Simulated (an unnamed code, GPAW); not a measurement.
## WSeS (model structure) sheet: optical absorption

Aim: how much light one layer of WSeS (model structure) absorbs, and at which energies. The cell was made here by substitution or stacking, whether or not such a phase is known. The cell is first relaxed with the unnamed code.

Calculated with GPAW 26.7.0; DFT, RPBE, plane-wave PAW (GPAW data sets), scalar-relativistic, RPA, optical limit.

## 1. Set-up

The cell holds 3 atoms: 1 W, 1 Se and 1 S. Its edges and angles: a = 3.273 Å, b = 3.273 Å, c = 30.288 Å, α = 90.0°, β = 90.0°, γ = 60.0°. The S of the upper face replaced by Se in a single layer of WS2. Vacuum lies along c. The height across the vacuum is the one that the program set for its solve, not the one typed.

## 2. Relaxation

Spectra hang on bond lengths, so the cell is first brought to its minimum.

This step: DFT, RPBE, plane-wave PAW, default files, scalar-relativistic, relaxation (unnamed code).

Contents of input.yaml:

```yaml
crystal:
  lattice:
    - [3.2726048412, 0.0, 0.0]
    - [1.6363024206, 2.834158929, 0.0]
    - [0.0, 0.0, 19.130357]
  atoms:
    - { symbol: W, position: [0.3333333333, 0.3333333333, 0.4989817] }
    - { symbol: Se, position: [0.0, 0.0, 0.58478563] }
    - { symbol: S, position: [0.0, 0.0, 0.41521437] }
  periodic: [true, true, false]
kpoints:
  mp_grid: { grid: [8, 8, 1] }
scf:
  occupations: { method: fermi_dirac, width: 0.05 }
hamiltonian:
  xc: rpbe
output:
  forces: true
  stress: true
relax:
  f_tol: 0.02
  max_steps: 50
  cell: {}
```

The run is started by

```console
$ dft run input.yaml --threads 1 --pin off --max-ram 4096MiB --backend cpu --events-out ev --progress --plain --runs-dir out
```

Numbers of over 12 decimals in the logs are rounded to 6 here.

Output:

```text
Warning: crystal.periodic: the lattice vector that does not repeat stood 0.000° off the slab's normal, 19.130 Å along it as the deck builds it. The run solves the slab on a vector along the normal, 30.288 Å long, with every atom where it was (on the deck's vector they left 15.89 Å outside them, and the widest stretch free of ions among them is 1.64 Å). A fractional position that the run reports is one of the run's ce [...]
crystal.periodic: the lattice vector that does not repeat stood 0.000° off the slab's normal, 19.130 Å along it as the deck builds it. The run solves the slab on a vector along the normal, 30.288 Å long, with every atom where it was (on the deck's vector they left 15.89 Å outside them, and the widest stretch free of ions among them is 1.64 Å). A fractional position that the run reports is one of the run's cell, which [...]
Engine: dft, aarch64-unknown-linux-gnu
Pseudopotentials: kind: paw
Pseudopotential: W, paw, valence charge 14, recommended cutoff 420 eV (normal), W.paw
Pseudopotential: Se, paw, valence charge 16, recommended cutoff 420 eV (normal), Se.paw
Pseudopotential: S, paw, valence charge 6, recommended cutoff 420 eV (normal), S.paw
Functional definition: RPBE
  parameter kappa = 0.804
  parameter beta = 0.066725
  exchange = rpbe_x(kappa = kappa, mu = beta*pi^2/3)
  correlation = pbe_c(beta = beta)
Crystal: 3 atoms, lattice volume = 280.923 Å³
Basis set: ecut = 420 eV, 5573 PW (Γ), exchange–correlation on 48×48×432 points (8 copies of the dense FFT grid, shifted against one another)
Bands: 22, of which v1, the nominal top of the filled ones, is band 18 counted from 1 (17 counted from 0)
Symmetry: 6 space group operations
Space group: P3m1 (ITA 156), of the structure as read, at distance tolerance 6.5e-5 Å
k-points: 10 of 64 (time reversal used)
Non-local potential: W, projectors of the file, l = 0: 3, l = 1: 2, l = 2: 2, l = 3: 1
Non-local potential: Se, projectors of the file, l = 0: 2, l = 1: 2, l = 2: 3, l = 3: 1
Non-local potential: S, projectors of the file, l = 0: 2, l = 1: 2, l = 2: 2
PAW form: soft (Blöchl's): semilocal exchange-correlation on the pseudo side does not see the compensation charge
PAW frozen core: W, regenerated for the run's functional, and the local potential with it (the file was generated under x = pbe(κ = 0.804, μ = 0.219515), c = pbe(β = 0.066725))
PAW frozen core: Se, regenerated for the run's functional, and the local potential with it (the file was generated under x = pbe(κ = 0.804, μ = 0.219515), c = pbe(β = 0.066725))
PAW frozen core: S, regenerated for the run's functional, and the local potential with it (the file was generated under x = pbe(κ = 0.804, μ = 0.219515), c = pbe(β = 0.066725))
PAW one-centre angular grid: W, 590 points (default); XC on 64 Gauss nodes
PAW one-centre angular grid: Se, 590 points (default); XC on 64 Gauss nodes
PAW one-centre angular grid: S, 110 points (default); XC on 64 Gauss nodes
Initial density: superposition of atomic densities (neutral atoms: chi_scale 0, normalization atom), corrected by the library's trained network
Initial wavefunctions: pseudopotential atomic-orbital guess
Functional: x = rpbe, c = pbe(β = 0.066725)
SCF iter   1: F=—  HF=-16780.166049 eV  |F-HF|=—  |Δ(HF+E_count)|=         —  Δρ=2.75e-3  dr2=1.22e-1  ethr=1.77e-3  ⟨swp⟩=14.0  Hψ=1704  notcnv=0
preconditioner: auto → Resta (q_TF=auto, 1.937 Å⁻¹)  ε∞=2.3  [insulator: Δε(μ)=1.961 eV  Ē_g=8.360 eV  σ=0.050 eV  W_gap=1.00  n_scr=18 (ndim 8)  ℏωp=9.4 eV  f_vac=0.768  D(μ)=0.00/eV (n_scr^D=0)  ε∞_Penn≈2.3  vacuum switching on, ρ_ref=5.1e-3 e/Å³]
SCF iter   2: F=—  HF=-16780.190042 eV  |F-HF|=—  |Δ(HF+E_count)|=   2.40e-2  Δρ=3.26e-3  dr2=2.83e-1  ethr=3.39e-4  ⟨swp⟩=4.0  Hψ=511  notcnv=0  recentre
SCF iter   3: F=—  HF=-16780.162533 eV  |F-HF|=—  |Δ(HF+E_count)|=   2.75e-2  Δρ=1.43e-3  dr2=5.08e-3  ethr=3.39e-4  ⟨swp⟩=3.4  Hψ=353  notcnv=0
SCF iter   4: F=—  HF=-16780.166913 eV  |F-HF|=—  |Δ(HF+E_count)|=   4.38e-3  Δρ=5.73e-4  dr2=2.54e-3  ethr=1.41e-5  ⟨swp⟩=3.0  Hψ=443  notcnv=0
SCF iter   5: F=—  HF=-16780.166709 eV  |F-HF|=—  |Δ(HF+E_count)|=   2.03e-4  Δρ=1.72e-4  dr2=3.52e-4  ethr=7.07e-6  ⟨swp⟩=2.9  Hψ=354  notcnv=0
SCF iter   6: F=—  HF=-16780.166666 eV  |F-HF|=—  |Δ(HF+E_count)|=   4.33e-5  Δρ=7.92e-5  dr2=1.72e-5  ethr=9.78e-7  ⟨swp⟩=3.0  Hψ=336  notcnv=0
SCF iter   7: F=—  HF=-16780.166604 eV  |F-HF|=—  |Δ(HF+E_count)|=   6.25e-5  Δρ=2.15e-5  dr2=3.51e-6  ethr=4.76e-8  ⟨swp⟩=3.6  Hψ=514  notcnv=0
SCF iter   8: F=—  HF=-16780.166603 eV  |F-HF|=—  |Δ(HF+E_count)|=   1.87e-7  Δρ=4.28e-6  dr2=1.73e-7  ethr=9.75e-9  ⟨swp⟩=3.2  Hψ=384  notcnv=0
SCF iter   9: F=-16780.166603 eV  HF=-16780.166603 eV  |F-HF|=3.26e-9  |Δ(HF+E_count)|=   6.56e-8  Δρ=1.11e-6  dr2=3.28e-9  ethr=2.78e-10  ⟨swp⟩=7.8  Hψ=1054  notcnv=0
SCF 1 converged in 9 iterations: F = -16780.166603 eV  dr2 = 3.28e-9
  greatest PAW one-centre occupation: 1.000 electrons in one spin orbital (limit 2), on the Se atom at site 1 (counted from 0), in its partial waves of l = 2
relax step   1: F+E_penalty+E_count = -16780.16660344 eV  Δ(F+E_penalty+E_count) = +0.000e0 eV  max|allowed force component| = 2.003e0 eV/Å  Δτ_max = 0.0000 Å  P = +0.704 N/m  Ω = 280.923 Å³  fix = [c, alpha, beta]  reactions: c +0.000 N/m  (9 SCF iters, dr2 threshold 1.00e-7 eV, accepted)
Crystal: 3 atoms, lattice volume = 282.447 Å³
Basis set: ecut = 420 eV, 5645 PW (Γ), exchange–correlation on 48×48×432 points (8 copies of the dense FFT grid, shifted against one another)
Initial density: handed on by an earlier stage of this run
Initial wavefunctions: those handed on with the density
iter 1 solved again at ethr=7.12e-5 eV; its pass at ethr=3.10e-3 eV (dr2=2.56e-2 eV) is discarded
SCF iter   1: F=—  HF=-16780.206898 eV  |F-HF|=—  |Δ(HF+E_count)|=         —  Δρ=2.44e-3  dr2=2.47e-2  ethr=7.12e-5  ⟨swp⟩=3.1  Hψ=1723  notcnv=0
preconditioner: auto → Resta (q_TF=auto, 1.935 Å⁻¹)  ε∞=2.3  [insulator: Δε(μ)=1.784 eV  Ē_g=8.292 eV  σ=0.050 eV  W_gap=1.00  n_scr=18 (ndim 8)  ℏωp=9.4 eV  f_vac=0.767  D(μ)=0.00/eV (n_scr^D=0)  ε∞_Penn≈2.3  vacuum switching on, ρ_ref=5.0e-3 e/Å³]
SCF iter   2: F=—  HF=-16780.207651 eV  |F-HF|=—  |Δ(HF+E_count)|=   7.53e-4  Δρ=1.47e-3  dr2=3.82e-2  ethr=6.86e-5  ⟨swp⟩=3.1  Hψ=380  notcnv=0
SCF iter   3: F=—  HF=-16780.204502 eV  |F-HF|=—  |Δ(HF+E_count)|=   3.15e-3  Δρ=1.01e-3  dr2=4.46e-3  ethr=6.86e-5  ⟨swp⟩=2.5  Hψ=323  notcnv=0
SCF iter   4: F=—  HF=-16780.204669 eV  |F-HF|=—  |Δ(HF+E_count)|=   1.67e-4  Δρ=5.60e-4  dr2=2.00e-3  ethr=1.24e-5  ⟨swp⟩=2.8  Hψ=359  notcnv=0
SCF iter   5: F=—  HF=-16780.204501 eV  |F-HF|=—  |Δ(HF+E_count)|=   1.68e-4  Δρ=1.57e-4  dr2=7.02e-5  ethr=5.55e-6  ⟨swp⟩=2.4  Hψ=320  notcnv=0
SCF iter   6: F=—  HF=-16780.204491 eV  |F-HF|=—  |Δ(HF+E_count)|=   9.79e-6  Δρ=4.00e-5  dr2=1.93e-5  ethr=1.95e-7  ⟨swp⟩=3.5  Hψ=479  notcnv=0
SCF iter   7: F=—  HF=-16780.204491 eV  |F-HF|=—  |Δ(HF+E_count)|=   7.53e-7  Δρ=1.41e-5  dr2=8.58e-7  ethr=5.35e-8  ⟨swp⟩=2.8  Hψ=323  notcnv=0
SCF iter   8: F=-16780.204491 eV  HF=-16780.204491 eV  |F-HF|=3.39e-8  |Δ(HF+E_count)|=   3.51e-7  Δρ=2.74e-6  dr2=1.88e-8  ethr=8.33e-10  ⟨swp⟩=8.2  Hψ=1081  notcnv=0
SCF 2 converged in 8 iterations: F = -16780.204491 eV  dr2 = 1.88e-8
relax step   2: F+E_penalty+E_count = -16780.20449097 eV  Δ(F+E_penalty+E_count) = -3.789e-2 eV  max|allowed force component| = 1.212e0 eV/Å  Δτ_max = 0.0756 Å  P = -0.566 N/m  Ω = 282.447 Å³  energy of the carried Pulay correction = -5.597e-5 eV  fix = [c, alpha, beta]  reactions: c -0.000 N/m  (8 SCF iters, dr2 threshold 3.00e-7 eV, accepted)
Crystal: 3 atoms, lattice volume = 282.561 Å³
iter 1 solved again at ethr=1.01e-5 eV; its pass at ethr=3.10e-3 eV (dr2=3.62e-3 eV) is discarded
SCF iter   1: F=—  HF=-16780.235674 eV  |F-HF|=—  |Δ(HF+E_count)|=         —  Δρ=1.01e-3  dr2=3.71e-3  ethr=1.01e-5  ⟨swp⟩=3.3  Hψ=1646  notcnv=0
preconditioner: auto → Resta (q_TF=auto, 1.935 Å⁻¹)  ε∞=2.3  [insulator: Δε(μ)=1.829 eV  Ē_g=8.320 eV  σ=0.050 eV  W_gap=1.00  n_scr=18 (ndim 8)  ℏωp=9.4 eV  f_vac=0.768  D(μ)=0.00/eV (n_scr^D=0)  ε∞_Penn≈2.3  vacuum switching on, ρ_ref=5.0e-3 e/Å³]
SCF iter   2: F=—  HF=-16780.235649 eV  |F-HF|=—  |Δ(HF+E_count)|=   2.60e-5  Δρ=5.83e-4  dr2=4.46e-3  ethr=1.01e-5  ⟨swp⟩=2.9  Hψ=355  notcnv=0
SCF iter   3: F=—  HF=-16780.235273 eV  |F-HF|=—  |Δ(HF+E_count)|=   3.75e-4  Δρ=3.92e-4  dr2=7.61e-4  ethr=1.01e-5  ⟨swp⟩=2.7  Hψ=288  notcnv=0
SCF iter   4: F=—  HF=-16780.235279 eV  |F-HF|=—  |Δ(HF+E_count)|=   6.25e-6  Δρ=2.26e-4  dr2=3.30e-4  ethr=2.11e-6  ⟨swp⟩=3.4  Hψ=347  notcnv=0
SCF iter   5: F=—  HF=-16780.235251 eV  |F-HF|=—  |Δ(HF+E_count)|=   2.79e-5  Δρ=6.14e-5  dr2=1.12e-5  ethr=9.17e-7  ⟨swp⟩=2.3  Hψ=297  notcnv=0
SCF iter   6: F=—  HF=-16780.235223 eV  |F-HF|=—  |Δ(HF+E_count)|=   2.89e-5  Δρ=1.74e-5  dr2=1.47e-6  ethr=3.10e-8  ⟨swp⟩=3.5  Hψ=507  notcnv=0
SCF iter   7: F=-16780.235223 eV  HF=-16780.235223 eV  |F-HF|=4.45e-8  |Δ(HF+E_count)|=   1.87e-7  Δρ=4.20e-6  dr2=5.49e-8  ethr=8.33e-10  ⟨swp⟩=6.0  Hψ=1195  notcnv=0
SCF 3 converged in 7 iterations: F = -16780.235223 eV  dr2 = 5.49e-8
relax step   3: F+E_penalty+E_count = -16780.23522274 eV  Δ(F+E_penalty+E_count) = -3.073e-2 eV  max|allowed force component| = 6.777e-2 eV/Å  Δτ_max = 0.0284 Å  P = -0.260 N/m  Ω = 282.561 Å³  energy of the carried Pulay correction = -6.016e-5 eV  fix = [c, alpha, beta]  reactions: c -0.000 N/m  (7 SCF iters, dr2 threshold 3.00e-7 eV, accepted)
[...]
relax step   4: F+E_penalty+E_count = -16780.23550377 eV  Δ(F+E_penalty+E_count) = -2.810e-4 eV  max|allowed force component| = 2.751e-2 eV/Å  Δτ_max = 0.0030 Å  P = +0.042 N/m  Ω = 281.472 Å³  energy of the carried Pulay correction = -2.019e-5 eV  fix = [c, alpha, beta]  reactions: c +0.000 N/m  (6 SCF iters, dr2 threshold 2.87e-7 eV, accepted)
[...]
relax step   5: F+E_penalty+E_count = -16780.23553836 eV  Δ(F+E_penalty+E_count) = -3.459e-5 eV  max|allowed force component| = 6.355e-3 eV/Å  Δτ_max = 0.0021 Å  P = +0.005 N/m  Ω = 281.779 Å³  energy of the carried Pulay correction = -3.148e-5 eV  fix = [c, alpha, beta]  reactions: c +0.000 N/m  (6 SCF iters, dr2 threshold 4.73e-8 eV, accepted)
Initial wavefunctions: pseudopotential atomic-orbital guess (no wavefunctions were taken with the density)
iter 1 solved again at ethr=1.11e-7 eV; its pass at ethr=3.10e-3 eV (dr2=3.98e-5 eV) is discarded
SCF iter   1: F=—  HF=-16780.234091 eV  |F-HF|=—  |Δ(HF+E_count)|=         —  Δρ=6.66e-5  dr2=2.98e-7  ethr=1.11e-7  ⟨swp⟩=6.6  Hψ=2788  notcnv=0
preconditioner: auto → Resta (q_TF=auto, 1.936 Å⁻¹)  ε∞=2.3  [insulator: Δε(μ)=1.868 eV  Ē_g=8.345 eV  σ=0.050 eV  W_gap=1.00  n_scr=18 (ndim 8)  ℏωp=9.4 eV  f_vac=0.768  D(μ)=0.00/eV (n_scr^D=0)  ε∞_Penn≈2.3  vacuum switching on, ρ_ref=5.1e-3 e/Å³]
SCF iter   2: F=—  HF=-16780.234994 eV  |F-HF|=—  |Δ(HF+E_count)|=   9.04e-4  Δρ=3.34e-5  dr2=8.37e-8  ethr=8.26e-10  ⟨swp⟩=4.5  Hψ=585  notcnv=0
SCF iter   3: F=—  HF=-16780.235529 eV  |F-HF|=—  |Δ(HF+E_count)|=   5.35e-4  Δρ=5.99e-6  dr2=3.39e-7  ethr=2.33e-10  ⟨swp⟩=4.6  Hψ=491  notcnv=0  recentre
SCF iter   4: F=—  HF=-16780.235550 eV  |F-HF|=—  |Δ(HF+E_count)|=   2.09e-5  Δρ=2.36e-6  dr2=1.22e-8  ethr=2.33e-10  ⟨swp⟩=2.8  Hψ=313  notcnv=0
SCF iter   5: F=—  HF=-16780.235560 eV  |F-HF|=—  |Δ(HF+E_count)|=   9.96e-6  Δρ=1.33e-6  dr2=1.27e-8  ethr=3.39e-11  ⟨swp⟩=3.6  Hψ=401  notcnv=0
SCF iter   6: F=—  HF=-16780.235564 eV  |F-HF|=—  |Δ(HF+E_count)|=   3.65e-6  Δρ=4.13e-7  dr2=1.08e-9  ethr=3.39e-11  ⟨swp⟩=2.5  Hψ=311  notcnv=0
SCF iter   7: F=—  HF=-16780.235564 eV  |F-HF|=—  |Δ(HF+E_count)|=   6.54e-7  Δρ=1.29e-7  dr2=6.28e-11  ethr=3.01e-12  ⟨swp⟩=3.0  Hψ=350  notcnv=0
SCF iter   8: F=-16780.235565 eV  HF=-16780.235565 eV  |F-HF|=1.50e-9  |Δ(HF+E_count)|=   7.02e-8  Δρ=2.31e-8  dr2=3.34e-12  ethr=1.00e-12  ⟨swp⟩=11.0  Hψ=1468  notcnv=0
SCF 6 converged in 8 iterations: F = -16780.235565 eV  dr2 = 3.34e-12
relax step   6: F+E_penalty+E_count = -16780.23556452 eV  Δ(F+E_penalty+E_count) = -2.616e-5 eV  max|allowed force component| = 6.336e-3 eV/Å  Δτ_max = 0.0000 Å  P = +0.005 N/m  Ω = 281.779 Å³  fix = [c, alpha, beta]  reactions: c +0.000 N/m  stress off target by 4.69e-3 N/m on what of the cell is left free  SCF on the basis re-selected at this cell (its energy is not comparable with the rows above)  (8 SCF iters)
basis re-selected at this cell: Δ(F+E_penalty+E_count) = -2.616e-5 eV, ΔP = -0.000 N/m vs the last step (what re-selecting the basis moved, of the pressure what is left beyond the Pulay correction that the steps carried, after the strain that the cell walked since its last selection, with what the two solves' SCF thresholds leave and, on support functions, any second-order correction that the steps lacked; it is no m [...]
SCF converged after 8 iterations
Free energy (F): -16780.235565 eV
Harris-Foulkes:  -16780.235565 eV  (|F-HF|=1.50e-9)
Internal energy: -16780.235565 eV  (E = F + TS)
E sigma→0 (E₀):  -16780.235565 eV
Fermi energy:    -4.460839 eV
--- Per-component energies (eV) ---
  E_band       = -1139.165828
  E_kinetic    = 674.795143
  E_local      = -79891.315126  (includes V_loc(G=0)·N_el)
  E_nonlocal   = -569.359985
  E_hartree    = 39489.464184
  E_xc         = -468.848621
  E_vxc        = -424.000635  (∫ρ·V_xc dr)
  E_paw        = -11095.272228  (= ΣΔE_a)
  E_vpaw       = 91.787136  (= ΣTr[D̂ρ^β])
  E_aug_tail   = -0.000657  (compensation charges beyond the density's cutoff)
  E_ewald      = 35080.630465
  E_core_change = -0.328742  (= ΣΔE_core)
  E_smearing   = -0.000000  (= −TS)
  E_closure    = -0.000000  (closes the sum)
  Σ components = -16780.235565   (vs F -16780.235565, Δ=0.00e0)
--- Forces (eV/Å), atoms counted from 1 ---
  atom   1  W     -0.00000000     0.00000000    -0.00268459
  atom   2  Se     0.00000000    -0.00000000     0.00633620
  atom   3  S      0.00000000     0.00000000    -0.00365222
  max |Σ_I F_I| component: 6.10e-7 eV/Å
--- 2D stress c σ (N/m, compression-positive) ---
        0.004687       0.000000      -0.000000
        0.000000       0.004687      -0.000000
       -0.000000      -0.000000       0.000000
  P = ½ c Tr σ = 0.0047 N/m
--- Relaxed structure (5 steps of the walk, 5 accepted, 1 SCFs on fresh bases) ---
  F+E_penalty+E_count = -16780.23556452 eV   max|allowed force component| = 6.336e-3 eV/Å   (the final SCF, on the basis selected at the relaxed cell)
  cell:  # Å, volume = 281.7791 Å³
    - [3.277588, 0, 0]
    - [1.638794, 2.838475, 0]
    - [0, 0, 30.287917]
  atoms:
    - { symbol: W, position: [0.333333, 0.333333, 0.313661] }
    - { symbol: Se, position: [-5.122633586062538e-18, 1.953170136088153e-17, 0.370241] }
    - { symbol: S, position: [-5.428532873710377e-18, 1.953170136088153e-17, 0.262880] }
```

The job ended after 30 s (1 thread of Arm Neoverse V2, shared host; peak memory 0.45 GiB).

With the open boundary the program solves in a cell lengthened to 30.3 Å along the normal; volumes below are of that cell.

Step by step:

| step | energy less that of the first step (eV) | largest force component (eV/Å) | volume (Å³) |
| --- | --- | --- | --- |
| 1 | 0.0000 | 2.0027 | 280.92 |
| 2 | -0.0379 | 1.2122 | 282.45 |
| 3 | -0.0686 | 0.0678 | 282.56 |
| 4 | -0.0689 | 0.0275 | 281.47 |
| 5 | -0.0689 | 0.0064 | 281.78 |
| 6* | -0.0690 | 0.0063 | 281.78 |

Relaxation steps marked * repeat the geometry before them on a plane-wave basis chosen anew for their cell, so energy and pressure can jump there.

The run keeps the 6 symmetry operations that it works with, so distortions that break them were not tested.

| cell as run | before | after | change |
| --- | --- | --- | --- |
| a (Å) | 3.273 | 3.278 | +0.2 % |
| b (Å) | 3.273 | 3.278 | +0.2 % |

The atoms that moved most (Å, along periodic axes as changes of fractional coordinates times the final cell, across vacuum about the mean position):

| atom | dx | dy | dz | length |
| --- | --- | --- | --- | --- |
| W1 | 0.000 | 0.000 | -0.046 | 0.046 |
| Se2 | 0.000 | 0.000 | 0.027 | 0.027 |
| S3 | 0.000 | 0.000 | 0.019 | 0.019 |

The relaxed structure:

```cif
data_structure
_symmetry_space_group_name_H-M 'P 1'
_symmetry_Int_Tables_number 1
_cell_length_a 3.2776
_cell_length_b 3.2776
_cell_length_c 30.2879
_cell_angle_alpha 90.000
_cell_angle_beta 90.000
_cell_angle_gamma 60.000
_cell_volume 281.78
loop_
_atom_site_label
_atom_site_type_symbol
_atom_site_fract_x
_atom_site_fract_y
_atom_site_fract_z
_atom_site_occupancy
W1 W 0.33333 0.33333 0.31366 1
Se2 Se 0.00000 0.00000 0.37024 1
S3 S 0.00000 0.00000 0.26288 1
```

The relaxation ends with a largest force component of 0.0063 eV/Å.

(Part 1 of 2 ends here.)

[Machine, clock and banner lines and Python warnings are left out of the logs.]

[Logs are printed without paths, hosts, clocks, repeated set-up lines and the standing remarks that a program may print on its own settings, such as how far it seeks lower states.]

[Hosts, paths, dates, database ids (printed as entryN), source tags and the programs' standing remarks are cut or masked in the printed files.]
